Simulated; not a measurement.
## Magnetic state of LaCrAsO from several starts

Wanted: the moments of LaCrAsO and the energy of each order that was tried.

Method: PBEsol; plane-wave spin-polarised DFT, collinear, default PAW files, self-consistent single point.

## (1) Set-up

The structure is tetragonal, space group P4/nmm (No. 129). The conventional cell has a = 4.041 Å, b = 4.041 Å, c = 8.986 Å, α = 90.00°, β = 90.00°, γ = 90.00°. Nearest to La lie 4 O at 2.36 Å. Cr has 4 As at 2.49 Å nearest. As has 4 Cr at 2.49 Å nearest. O has 4 La at 2.36 Å nearest. Farther neighbours and most contacts between anions are not listed.

## (2) Order 1, typed as ferro ++

The first start has every moment pointing the same way.

Contents of input.yaml:

```yaml
crystal:
  lattice:
    - [4.0412, 0.0, 0.0]
    - [0.0, 4.0412, 0.0]
    - [0.0, 0.0, 8.9863]
  atoms:
    - { symbol: La, position: [0.5, 0.0, 0.1365] }
    - { symbol: La, position: [0.0, 0.5, 0.8635] }
    - { symbol: Cr, position: [0.0, 0.0, 0.5], spin: 2.5 }
    - { symbol: Cr, position: [0.5, 0.5, 0.5], spin: 2.5 }
    - { symbol: As, position: [0.5, 0.0, 0.6625] }
    - { symbol: As, position: [0.0, 0.5, 0.3375] }
    - { symbol: O, position: [0.0, 0.0, 0.0] }
    - { symbol: O, position: [0.5, 0.5, 0.0] }
magnetization:
  spin_polarized: true
kpoints:
  mp_grid: { grid: [8, 8, 4] }
hamiltonian:
  xc: pbesol
scf:
  occupations: { method: fermi_dirac, width: 0.1 }
  lower_state_search: "off"
checkpoint:
  write: ground.run
  compress: false
  write_wavefunctions: false
  write_every: 100000
```

Launch:

```sh
dft run input.yaml --threads 4 --pin off --max-ram 15360MiB --backend cpu --events-out ev --progress --plain --runs-dir out
```

Numbers of over 12 decimals in the logs are rounded to 6 here.

Log:

```text
Engine: dft, aarch64-unknown-linux-gnu
Pseudopotentials: kind: paw
Pseudopotential: La, paw, valence charge 11, recommended cutoff 420 eV (normal), La.paw
Pseudopotential: Cr, paw, valence charge 14, recommended cutoff 420 eV (normal), Cr.paw
Pseudopotential: As, paw, valence charge 15, recommended cutoff 420 eV (normal), As.paw
Pseudopotential: O, paw, valence charge 6, recommended cutoff 420 eV (normal), O.paw
Functional definition: PBEsol
  exchange = pbesol_x
  correlation = pbesol_c
Crystal: 8 atoms, lattice volume = 146.758 Å³
Basis set: ecut = 420 eV, 2887 PW (Γ)
Bands: 59, of which v1, the nominal top of the filled ones, is band 46 counted from 1 (45 counted from 0)
Symmetry: 16 space group operations
Space group: P4/nmm (ITA 129), of the structure as read, at distance tolerance 5.3e-5 Å
Magnetic group: BNS 129.411 (UNI 1071), of the structure as read, at distance tolerance 5.3e-5 Å
k-points: 45 of 256
Non-local potential: La, projectors of the file, l = 0: 3, l = 1: 2, l = 2: 2, l = 3: 3
Non-local potential: Cr, projectors of the file, l = 0: 3, l = 1: 2, l = 2: 3, l = 3: 1
Non-local potential: As, projectors of the file, l = 0: 2, l = 1: 2, l = 2: 3, l = 3: 1
Non-local potential: O, projectors of the file, l = 0: 2, l = 1: 2, l = 2: 1
PAW form: soft (Blöchl's): semilocal exchange-correlation on the pseudo side does not see the compensation charge
PAW frozen core: La, regenerated for the run's functional, and the local potential with it (the file was generated under x = pbe(κ = 0.804, μ = 0.219515), c = pbe(β = 0.066725))
PAW frozen core: Cr, regenerated for the run's functional, and the local potential with it (the file was generated under x = pbe(κ = 0.804, μ = 0.219515), c = pbe(β = 0.066725))
PAW frozen core: As, regenerated for the run's functional, and the local potential with it (the file was generated under x = pbe(κ = 0.804, μ = 0.219515), c = pbe(β = 0.066725))
PAW frozen core: O, regenerated for the run's functional, and the local potential with it (the file was generated under x = pbe(κ = 0.804, μ = 0.219515), c = pbe(β = 0.066725))
PAW one-centre angular grid: La, 590 points (default); XC on 64 Gauss nodes
PAW one-centre angular grid: Cr, 590 points (default); XC on 64 Gauss nodes
PAW one-centre angular grid: As, 590 points (default); XC on 64 Gauss nodes
PAW one-centre angular grid: O, 110 points (default); XC on 64 Gauss nodes
Initial density: superposition of atomic densities (chi_scale 0.1, normalization cell, long waves 39 % of neutral atoms (reshape's long-wave potential 1.39 eV rms, cloud 2.73 Å wide))
Starting moments: Σ|m| = 5 μB on 2 of 8 sites
Initial wavefunctions: pseudopotential atomic-orbital guess
Functional: x = pbesol(κ = 0.804, μ = 0.123457), c = pbesol(β = 0.046)
SCF iter   1: F=—  HF=-29782.731189 eV  |F-HF|=—  |Δ(HF+E_count)|=         —  Δρ=7.07e-2 (↑6.59e-2 ↓7.07e-2)  dr2=7.46e1  dr2_m=8.97e-1  M=4.000 μB ∫|m|=4.386 μB  β_m=0.30  ethr=3.10e-3  ⟨swp⟩=6.1  Hψ=20311  notcnv=0
preconditioner: auto → Kerker (q_TF=auto, 2.524 Å⁻¹)  [metal: Δε(μ)=0.002 eV  Ē_g=9.088 eV  σ=0.100 eV  W_gap=0.00  n_scr=38 (ndim 8)  ℏωp=22.1 eV  f_vac=0.000  D(μ)=7.76/eV (n_scr^D=64)]
spin=Collinear: Kerker preconditioning applied to the charge; magnetization (m = ρ↑ − ρ↓) channel mixes plain (no charge-response kernel on spin).
SCF iter   2: F=—  HF=-29779.618383 eV  |F-HF|=—  |Δ(HF+E_count)|=    3.11e0  Δρ=4.31e-2 (↑4.31e-2 ↓1.98e-2)  dr2=8.53e0  dr2_m=5.68e-1  M=4.129 μB ∫|m|=4.450 μB  β_m=0.30  ethr=3.10e-3  ⟨swp⟩=3.9  Hψ=11618  notcnv=0  defer=122
SCF iter   3: F=—  HF=-29779.021040 eV  |F-HF|=—  |Δ(HF+E_count)|=   5.97e-1  Δρ=1.65e-2 (↑1.50e-2 ↓1.65e-2)  dr2=7.86e0  dr2_m=1.03e-1  M=4.340 μB ∫|m|=4.760 μB  β_m=1.00  ethr=3.10e-3  ⟨swp⟩=2.8  Hψ=8638  notcnv=0  defer=222
SCF iter   4: F=—  HF=-29778.544378 eV  |F-HF|=—  |Δ(HF+E_count)|=   4.77e-1  Δρ=1.03e-2 (↑1.03e-2 ↓8.38e-3)  dr2=5.09e0  dr2_m=8.19e-3  M=4.411 μB ∫|m|=4.932 μB  β_m=1.00  ethr=3.10e-3  ⟨swp⟩=2.8  Hψ=6035  notcnv=0  defer=222
SCF iter   5: F=—  HF=-29777.849799 eV  |F-HF|=—  |Δ(HF+E_count)|=   6.95e-1  Δρ=7.51e-3 (↑7.51e-3 ↓6.00e-3)  dr2=1.01e0  dr2_m=6.47e-3  M=4.475 μB ∫|m|=5.038 μB  β_m=1.00  ethr=3.10e-3  ⟨swp⟩=3.8  Hψ=9536  notcnv=0  defer=187
SCF iter   6: F=—  HF=-29777.766789 eV  |F-HF|=—  |Δ(HF+E_count)|=   8.30e-2  Δρ=4.70e-3 (↑4.70e-3 ↓4.19e-3)  dr2=5.52e-1  dr2_m=8.47e-4  M=4.507 μB ∫|m|=5.079 μB  β_m=1.00  ethr=1.10e-3  ⟨swp⟩=3.2  Hψ=6413  notcnv=0  defer=182
SCF iter   7: F=—  HF=-29777.634014 eV  |F-HF|=—  |Δ(HF+E_count)|=   1.33e-1  Δρ=4.49e-3 (↑4.49e-3 ↓3.54e-3)  dr2=1.04e-1  dr2_m=1.21e-3  M=4.487 μB ∫|m|=5.053 μB  β_m=0.30  ethr=6.01e-4  ⟨swp⟩=5.0  Hψ=10578  notcnv=0  defer=124
Mixer restart at iter 7: flushing history
spin-set hold released at iteration 7 (site moments contracting): the magnetisation degrees of freedom join the quasi-Newton model from the next iteration; the mixer history was flushed
SCF iter   8: F=—  HF=-29777.628733 eV  |F-HF|=—  |Δ(HF+E_count)|=   5.28e-3  Δρ=2.28e-3 (↑2.28e-3 ↓2.19e-3)  dr2=3.60e-2  dr2_m=1.40e-4  M=4.507 μB ∫|m|=5.079 μB  β_m=0.45  ethr=1.13e-4  ⟨swp⟩=5.2  Hψ=10251  notcnv=0  defer=16
SCF iter   9: F=—  HF=-29777.631763 eV  |F-HF|=—  |Δ(HF+E_count)|=   3.03e-3  Δρ=1.69e-3 (↑1.69e-3 ↓1.27e-3)  dr2=2.29e-2  dr2_m=1.86e-4  M=4.502 μB ∫|m|=5.072 μB  β_m=0.50  ethr=3.91e-5  ⟨swp⟩=2.6  Hψ=8480  notcnv=0  defer=12
SCF iter  10: F=—  HF=-29777.630849 eV  |F-HF|=—  |Δ(HF+E_count)|=   9.14e-4  Δρ=8.25e-4 (↑8.25e-4 ↓5.84e-4)  dr2=4.03e-3  dr2_m=8.54e-5  M=4.518 μB ∫|m|=5.094 μB  β_m=0.54  ethr=2.49e-5  ⟨swp⟩=2.0  Hψ=5980  notcnv=0  defer=12
SCF iter  11: F=—  HF=-29777.630281 eV  |F-HF|=—  |Δ(HF+E_count)|=   5.68e-4  Δρ=2.71e-4 (↑2.71e-4 ↓2.44e-4)  dr2=7.27e-4  dr2_m=5.59e-6  M=4.516 μB ∫|m|=5.092 μB  β_m=0.77  ethr=4.38e-6  ⟨swp⟩=2.1  Hψ=7444  notcnv=0  defer=10
SCF iter  12: F=—  HF=-29777.630260 eV  |F-HF|=—  |Δ(HF+E_count)|=   2.13e-5  Δρ=8.79e-5 (↑8.79e-5 ↓6.61e-5)  dr2=8.13e-5  dr2_m=5.64e-7  M=4.518 μB ∫|m|=5.094 μB  β_m=0.81  ethr=7.91e-7  ⟨swp⟩=2.0  Hψ=7255  notcnv=0  defer=10
SCF iter  13: F=—  HF=-29777.630254 eV  |F-HF|=—  |Δ(HF+E_count)|=   5.94e-6  Δρ=2.26e-5 (↑2.26e-5 ↓2.16e-5)  dr2=2.22e-5  dr2_m=5.76e-8  M=4.517 μB ∫|m|=5.093 μB  β_m=0.90  ethr=8.84e-8  ⟨swp⟩=2.5  Hψ=8440  notcnv=0  defer=10
SCF iter  14: F=—  HF=-29777.630251 eV  |F-HF|=—  |Δ(HF+E_count)|=   2.77e-6  Δρ=3.34e-5 (↑3.34e-5 ↓1.82e-5)  dr2=1.41e-5  dr2_m=1.16e-7  M=4.517 μB ∫|m|=5.093 μB  β_m=0.83  ethr=2.42e-8  ⟨swp⟩=2.5  Hψ=7815  notcnv=0  defer=10
SCF iter  15: F=—  HF=-29777.630250 eV  |F-HF|=—  |Δ(HF+E_count)|=   1.27e-6  Δρ=2.72e-5 (↑2.72e-5 ↓1.22e-5)  dr2=4.69e-6  dr2_m=1.07e-7  M=4.517 μB ∫|m|=5.093 μB  β_m=0.71  ethr=1.53e-8  ⟨swp⟩=2.0  Hψ=6210  notcnv=0  defer=10
SCF iter  16: F=—  HF=-29777.630249 eV  |F-HF|=—  |Δ(HF+E_count)|=   4.48e-7  Δρ=1.08e-5 (↑1.08e-5 ↓5.04e-6)  dr2=7.81e-7  dr2_m=2.06e-8  M=4.517 μB ∫|m|=5.093 μB  β_m=0.72  ethr=5.10e-9  ⟨swp⟩=2.7  Hψ=8815  notcnv=0  defer=10
SCF iter  17: F=-29777.630249 eV  HF=-29777.630249 eV  |F-HF|=1.56e-8  |Δ(HF+E_count)|=   5.84e-8  Δρ=2.38e-6 (↑1.94e-6 ↓2.38e-6)  dr2=4.45e-8  dr2_m=6.68e-10  M=4.517 μB ∫|m|=5.093 μB  ethr=1.09e-10  ⟨swp⟩=2.0  Hψ=14959  notcnv=0
SCF 1 converged in 17 iterations: F = -29777.630249 eV  dr2 = 4.45e-8
  greatest PAW one-centre occupation: 1.000 electrons in one spin orbital (limit 2), on the Cr atom at site 3 (counted from 0), in its partial waves of l = 0
SCF converged after 17 iterations
Magnetization: 4.5167 μB (48.2584 up, 43.7416 down)
Absolute magnetization: 5.0917 μB (∫|ρ↑−ρ↓|, with the PAW one-centre terms)
Spin contamination: 0.1576 ħ² per cell (⟨S²⟩ above its minimum at these occupations)
Per-site moments (μB) at R_I (Å): [(-0.00371707, 0.975058), (-0.00371707, 0.975058), (2.105046, 1.028377), (2.105046, 1.028377), (-0.076331, 1.028377), (-0.076331, 1.028377), (0.000307871, 0.975058), (0.000307871, 0.975058)]
Free energy (F): -29777.630249 eV
Harris-Foulkes:  -29777.630249 eV  (|F-HF|=1.56e-8)
Internal energy: -29777.498796 eV  (E = F + TS)
E sigma→0 (E₀):  -29777.564523 eV
Entropy (-TS):   -0.131453 eV (-16.432 meV/atom)
Fermi energy:    12.312776 eV
--- Per-component energies (eV) ---
  E_band       = -897.268120
  E_kinetic    = 1628.331255
  E_local      = -9421.028995  (includes V_loc(G=0)·N_el)
  E_nonlocal   = -876.702855
  E_hartree    = 4497.419877
  E_xc         = -857.290204
  E_vxc        = -995.503361  (∫ρ·V_xc dr)
  E_paw        = -16889.676638  (= ΣΔE_a)
  E_vpaw       = -227.208975  (= ΣTr[D̂ρ^β])
  E_aug_tail   = 0.005473  (compensation charges beyond the density's cutoff)
  E_ewald      = -7861.219160
  E_core_change = 2.662451  (= ΣΔE_core)
  E_smearing   = -0.131453  (= −TS)
  E_closure    = 0.000000  (closes the sum)
  Σ components = -29777.630249   (vs F -29777.630249, Δ=0.00e0)
```

Run time: 23 s. Hardware: 4 threads of Arm Neoverse V1, shared host; peak memory 0.91 GiB; 86 s of CPU time.

Site moment by atom:

```
atom  site moment (μB)
 La1              0.00
 La2              0.00
 Cr3              2.11
 Cr4              2.11
 As5             -0.08
 As6             -0.08
  O7              0.00
  O8              0.00
```

The run ends ferromagnetic, with moments up to 2.11 μB.

## (3) Start 2: antiferro +−

Opposed moments come next; the k mesh has the same density, so that energies compare.

Changes to input.yaml since step 2:

```diff
@@ -9,3 +9,3 @@
     - { symbol: Cr, position: [0.0, 0.0, 0.5], spin: 2.5 }
-    - { symbol: Cr, position: [0.5, 0.5, 0.5], spin: 2.5 }
+    - { symbol: Cr, position: [0.5, 0.5, 0.5], spin: -2.5 }
     - { symbol: As, position: [0.5, 0.0, 0.6625] }
@@ -28 +28,6 @@
   write_every: 100000
+output:
+  write_density: true
+  write_potential: true
+  elf: true
+  volumetric_format: npy
```

Log:

```text
[...]
Crystal: 8 atoms, lattice volume = 146.758 Å³
Basis set: ecut = 420 eV, 2887 PW (Γ)
Bands: 59, of which v1, the nominal top of the filled ones, is band 46 counted from 1 (45 counted from 0)
Symmetry: 8 space group operations
[...]
k-points: 45 of 256 (time reversal used)
[...]
Starting moments: Σ|m| = 5 μB on 2 of 8 sites
Starting magnetic order: antiferromagnet; an inversion exchanges its spin sublattices: spin-degenerate at every k-point
[...]
SCF iter   1: F=—  HF=-29782.922032 eV  |F-HF|=—  |Δ(HF+E_count)|=         —  Δρ=6.70e-2 (↑6.70e-2 ↓6.70e-2)  dr2=8.04e1  dr2_m=3.40e-1  M=-0.000 μB ∫|m|=5.060 μB  β_m=1.00  ethr=3.10e-3  ⟨swp⟩=6.0  Hψ=20418  notcnv=0  defer=4
[...]
SCF iter  20: F=-29777.869680 eV  HF=-29777.869680 eV  |F-HF|=2.21e-8  |Δ(HF+E_count)|=   1.23e-8  Δρ=2.33e-6 (↑2.33e-6 ↓2.04e-6)  dr2=3.25e-8  dr2_m=1.15e-9  M=0.000 μB ∫|m|=5.690 μB  ethr=1.09e-10  ⟨swp⟩=11.8  Hψ=19027  notcnv=0
SCF 1 converged in 20 iterations: F = -29777.869680 eV  dr2 = 3.25e-8
[...]
SCF converged after 20 iterations
Magnetization: 0.0000 μB (46.0000 up, 46.0000 down)
Absolute magnetization: 5.6999 μB (∫|ρ↑−ρ↓|, with the PAW one-centre terms)
[...]
Per-site moments (μB) at R_I (Å): [(8.83875702016892e-8, 0.975058), (8.838757030392782e-8, 0.975058), (2.372073, 1.028377), (-2.372052, 1.028377), (1.2635701829242844e-6, 1.028377), (1.2635701826603455e-6, 1.028377), (-0.00814236, 0.975058), (0.00814267, 0.975058)]
Free energy (F): -29777.869680 eV
[...]
Internal energy: -29777.744495 eV  (E = F + TS)
E sigma→0 (E₀):  -29777.807087 eV
Entropy (-TS):   -0.125185 eV (-15.648 meV/atom)
Fermi energy:    12.088694 eV
[...]
--- Band table (eV; the first three rows and the last of 90) ---
  k-point 0 ↑: bands = [... 42 lower, 10.2622, 11.0878, 12.6317, 12.8185, 12.8776, 12.8776, 13.3110, 14.2984, ... 9 higher]
  k-point 1 ↑: bands = [... 42 lower, 10.2950, 11.1573, 12.3888, 12.8680, 12.8680, 12.9073, 13.3073, 14.0243, ... 9 higher]
  k-point 2 ↑: bands = [... 42 lower, 10.3484, 11.2498, 12.1617, 12.8584, 12.8584, 12.9920, 13.3020, 13.8087, ... 9 higher]
  k-point 44 ↓: bands = [... 42 lower, 10.5837, 10.5930, 10.5930, 11.0910, 11.3605, 13.0050, 13.0050, 13.3507, ... 9 higher]
```

It took 46 s on 4 threads; peak memory 0.89 GiB; 3 min of CPU time.

Site moment by atom:

| atom | site moment (μB) |
| --- | --- |
| La1 | 0.00 |
| La2 | 0.00 |
| Cr3 | 2.37 |
| Cr4 | -2.37 |
| As5 | 0.00 |
| As6 | 0.00 |
| O7 | -0.01 |
| O8 | 0.01 |

The run ends antiferromagnetic, with moments up to 2.37 μB, 29.9 meV an atom below the first run in free energy.

Spin density in the ac plane at fractional y = 0.000, with atoms of La and Cr and As and O within 0.2 Å of it.

Ten even steps from '0' (0.0 e/Å³) to '9' (3.2 e/Å³), each cell a mean:
```
00000000000000
00000000000000
00000000000000
00000000000000
00000000000000
00000000000000
00000000000000
00000000000000
00000000000000
10000000000000
42000000000013
96100000000037
74100000000025
21000000000001
00000000000000
00000000000000
00000000000000
00000000000000
00000000000000
00000000000000
00000000000000
00000000000000
00000000000000
00000000000000
```
Columns run along a (4.0 Å), rows up along c (9.0 Å). Atoms in or near the plane, at fractional coordinates: La at (0.50, 0.14), Cr at (0.00, 0.50), As at (0.50, 0.66), O at (0.00, 0.00).

Valence density in the ac plane at fractional y = 0.000, with atoms of La and Cr and As and O within 0.2 Å of it. It is the smooth field of the valence electrons, not physical close to the nuclei.

Ten steps, logarithmic in the rise over the least value, from '_' (0 e/Å³) to '@' (27 e/Å³), each cell a mean:
```
**++--..____________..::==**
==--::..______________..::--
....____________________....
____________________________
____________......__________
________..::::--::....______
______..::==**##++--....____
____....--**@@@@%%++::..____
........--++%%@@##++::......
--::....::--++++==--::..::--
##**--::....::::::....::++**
@@%%++::..............--**%%
%%##==::____________..::**%%
++==::..______________..--==
....____________________....
____________________________
____________________________
________....::::::..________
______..::----------..______
______..--==========::..____
____..::--====--====--..____
::::..::--========--::::::::
++==--::::----------::::--++
##**==::......::......::++**
```
Columns run along a (4.0 Å), rows up along c (9.0 Å). Atoms in or near the plane, at fractional coordinates: La at (0.50, 0.14), Cr at (0.00, 0.50), As at (0.50, 0.66), O at (0.00, 0.00).

ELF in the ac plane at fractional y = 0.000, with atoms of La and Cr and As and O within 0.2 Å of it. It is the smooth field of the valence electrons, not physical close to the nuclei.

Values, 24 rows by 14 columns, each cell a mean:
```
0.60 0.74 0.80 0.63 0.20 0.06 0.06 0.08 0.06 0.07 0.35 0.69 0.81 0.70
0.80 0.78 0.68 0.47 0.15 0.05 0.02 0.02 0.03 0.06 0.26 0.53 0.74 0.79
0.53 0.47 0.32 0.17 0.08 0.07 0.10 0.11 0.08 0.07 0.10 0.21 0.39 0.49
0.14 0.12 0.09 0.09 0.18 0.31 0.44 0.47 0.40 0.28 0.13 0.09 0.10 0.13
0.05 0.06 0.13 0.28 0.54 0.68 0.75 0.75 0.73 0.65 0.44 0.24 0.09 0.05
0.09 0.14 0.35 0.58 0.72 0.74 0.72 0.72 0.73 0.74 0.68 0.53 0.25 0.12
0.17 0.26 0.52 0.67 0.69 0.64 0.48 0.43 0.54 0.66 0.69 0.65 0.41 0.23
0.23 0.32 0.56 0.66 0.64 0.45 0.20 0.21 0.26 0.52 0.66 0.65 0.46 0.28
0.17 0.22 0.44 0.61 0.63 0.47 0.21 0.18 0.28 0.53 0.65 0.59 0.33 0.20
0.33 0.25 0.22 0.42 0.61 0.59 0.48 0.44 0.52 0.61 0.57 0.35 0.20 0.28
0.77 0.64 0.31 0.20 0.44 0.56 0.56 0.55 0.57 0.55 0.33 0.20 0.44 0.69
0.93 0.86 0.51 0.19 0.23 0.39 0.47 0.47 0.45 0.36 0.17 0.24 0.69 0.88
0.88 0.79 0.44 0.16 0.16 0.26 0.32 0.33 0.31 0.24 0.13 0.21 0.61 0.82
0.55 0.44 0.19 0.12 0.17 0.23 0.25 0.25 0.25 0.22 0.14 0.12 0.28 0.48
0.18 0.16 0.13 0.15 0.19 0.20 0.19 0.19 0.20 0.20 0.18 0.15 0.14 0.16
0.20 0.20 0.18 0.17 0.13 0.11 0.08 0.08 0.09 0.11 0.15 0.17 0.19 0.20
0.19 0.18 0.13 0.09 0.07 0.09 0.13 0.15 0.12 0.08 0.07 0.10 0.15 0.18
0.11 0.09 0.06 0.09 0.28 0.49 0.63 0.66 0.59 0.44 0.18 0.08 0.07 0.10
0.05 0.04 0.08 0.31 0.70 0.81 0.80 0.77 0.81 0.80 0.57 0.23 0.05 0.05
0.06 0.05 0.15 0.53 0.83 0.77 0.40 0.28 0.56 0.80 0.77 0.41 0.07 0.05
0.31 0.20 0.16 0.51 0.82 0.66 0.11 0.02 0.30 0.73 0.76 0.38 0.13 0.24
0.71 0.60 0.30 0.33 0.74 0.77 0.51 0.41 0.62 0.79 0.60 0.27 0.41 0.65
0.76 0.79 0.64 0.31 0.44 0.73 0.84 0.85 0.82 0.68 0.31 0.38 0.75 0.79
0.38 0.66 0.79 0.53 0.18 0.29 0.56 0.62 0.47 0.23 0.26 0.63 0.80 0.58
```
Columns run along a (4.0 Å), rows up along c (9.0 Å). Atoms in or near the plane, at fractional coordinates: La at (0.50, 0.14), Cr at (0.00, 0.50), As at (0.50, 0.66), O at (0.00, 0.00).

(Continued in part 2 of 2.)

[Logs and program files are shortened in this print: banners, set-up blocks, solver, clock and traceback lines can be left out without a mark of their own.]

[Logs are printed without paths, hosts, clocks, repeated set-up lines and the standing remarks that a program may print on its own settings, such as how far it seeks lower states.]

[Hosts, paths, dates, database ids (printed as entryN), source tags and the programs' standing remarks are cut or masked in the printed files.]

[Where a cell is said to come from a database of computed structures, the database is the Materials Project.]
